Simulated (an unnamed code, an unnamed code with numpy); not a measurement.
# NaCl: Seebeck coefficient, 600 K against p-type doping, fitted and tested on a withheld row

The database entry behind the starting cell differs from later determinations by our own check (an axis about 0.4 % short against later determinations), so it need not match the best structure at ambient conditions.

System: NaCl, 1 Na and 1 Cl in the cell, space group Fm-3m. Cell as run: a = 3.974, b = 3.974, c = 3.974 Å, angles 60.0, 60.0, 60.0°, 2 atoms. From the study “Carriers in NaCl”.

Method: DFT PBE, scalar-relativistic, plane waves, norm-conserving pseudopotentials (unnamed code). Settings shared by all rows: cutoff 1197.3 eV, Gaussian occupations. Semilocal functionals usually give gaps that are too small, and light masses that are too light along with them. The cell is held at the given size, where this functional leaves a pressure of 1.0 GPa; gaps, masses and elastic constants belong to that cell. Without spin–orbit coupling the valence top is threefold; the coupling would split off one band and change the heavy-hole masses.

Boltzmann transport in rigid bands with a constant relaxation time, without phonon drag. Mean of the diagonal.

Computed values, one withheld:

| p-type doping (cm⁻³) | Seebeck coefficient, 600 K (μV/K) |
| --- | --- |
| 1.000e17 | 1050.2 |
| 1.000e18 | 851.7 |
| 3.000e18 | 757.1 |
| 1.000e19 | 653.4 |
| 3.000e19 | 558.8 |
| 1.000e20 | 455.5 |
| 3.000e20 | ? |
| 1.000e21 | 262.3 |

**Question.** Choose a law, fit it, and give the withheld Seebeck coefficient, 600 K (p-type doping = 3.000e20 cm⁻³).

**Law.** For a non-degenerate semiconductor the Seebeck coefficient moves by (k/e) ln 10 = 198 μV/K for each decade of carriers, a straight line in log10 n. Only rows with |S| over 200 μV/K (a picked bound, near the onset of degeneracy) and past any maximum of |S| are used. In symbols, S = c0 + c1 log10 n, with Seebeck coefficient, 600 K in μV/K.

**Fit.** Least squares on 7 rows: the means are 18.9934 for log10 n and 655.571 for the value; the sums about the means are Sxx = 10.5008 and Sxy = -2071.26. So c1 = Sxy/Sxx = -197.249 and c0 = 655.571 − c1 × 18.9934 = 4402.

| p-type doping (cm⁻³) | log10 n | computed | fit | computed − fit |
| --- | --- | --- | --- | --- |
| 1.000e17 | 17 | 1050.2 | 1048.77 | 1.43 |
| 1.000e18 | 18 | 851.7 | 851.52 | 0.18 |
| 3.000e18 | 18.477 | 757.1 | 757.43 | -0.33 |
| 1.000e19 | 19 | 653.4 | 654.27 | -0.87 |
| 3.000e19 | 19.477 | 558.8 | 560.18 | -1.38 |
| 1.000e20 | 20 | 455.5 | 457.02 | -1.52 |
| 1.000e21 | 21 | 262.3 | 259.77 | 2.53 |

The slope is -197 μV/K a decade, 99 % of the non-degenerate 198.

**Prediction.** At p-type doping = 3.000e20 cm⁻³, log10 n = 20.477, so the law predicts 362.93 μV/K. The computed value is 362.0 μV/K, 0.93 below the prediction (0.3 % of it). The row lies between fitted rows, so this is an interpolation. The miss is smaller than the rms residual of the fit, 1.39.

Wall times in the study that this comes from, which may hold more runs than are used here (unnamed code, PBE, NaCl, 2 atoms, cutoff 1197.3 eV), all on 8 threads of Arm Neoverse V1, shared host:

| run | k-mesh | dense mesh | wall time |
| --- | --- | --- | --- |
| SCF | 6×6×6 | – | 0.39 s |
| SCF | 8×8×8 | – | 0.73 s |
| SCF, dense-mesh levels and bands, from a saved state | 8×8×8 | 16×16×16 | 2.5 s |
| SCF and states at listed k-points, from a saved state | 8×8×8 | – | 1.8 s |

[Hosts, paths, dates, database ids (printed as entryN), source tags and the programs' standing remarks are cut or masked in the printed files.]
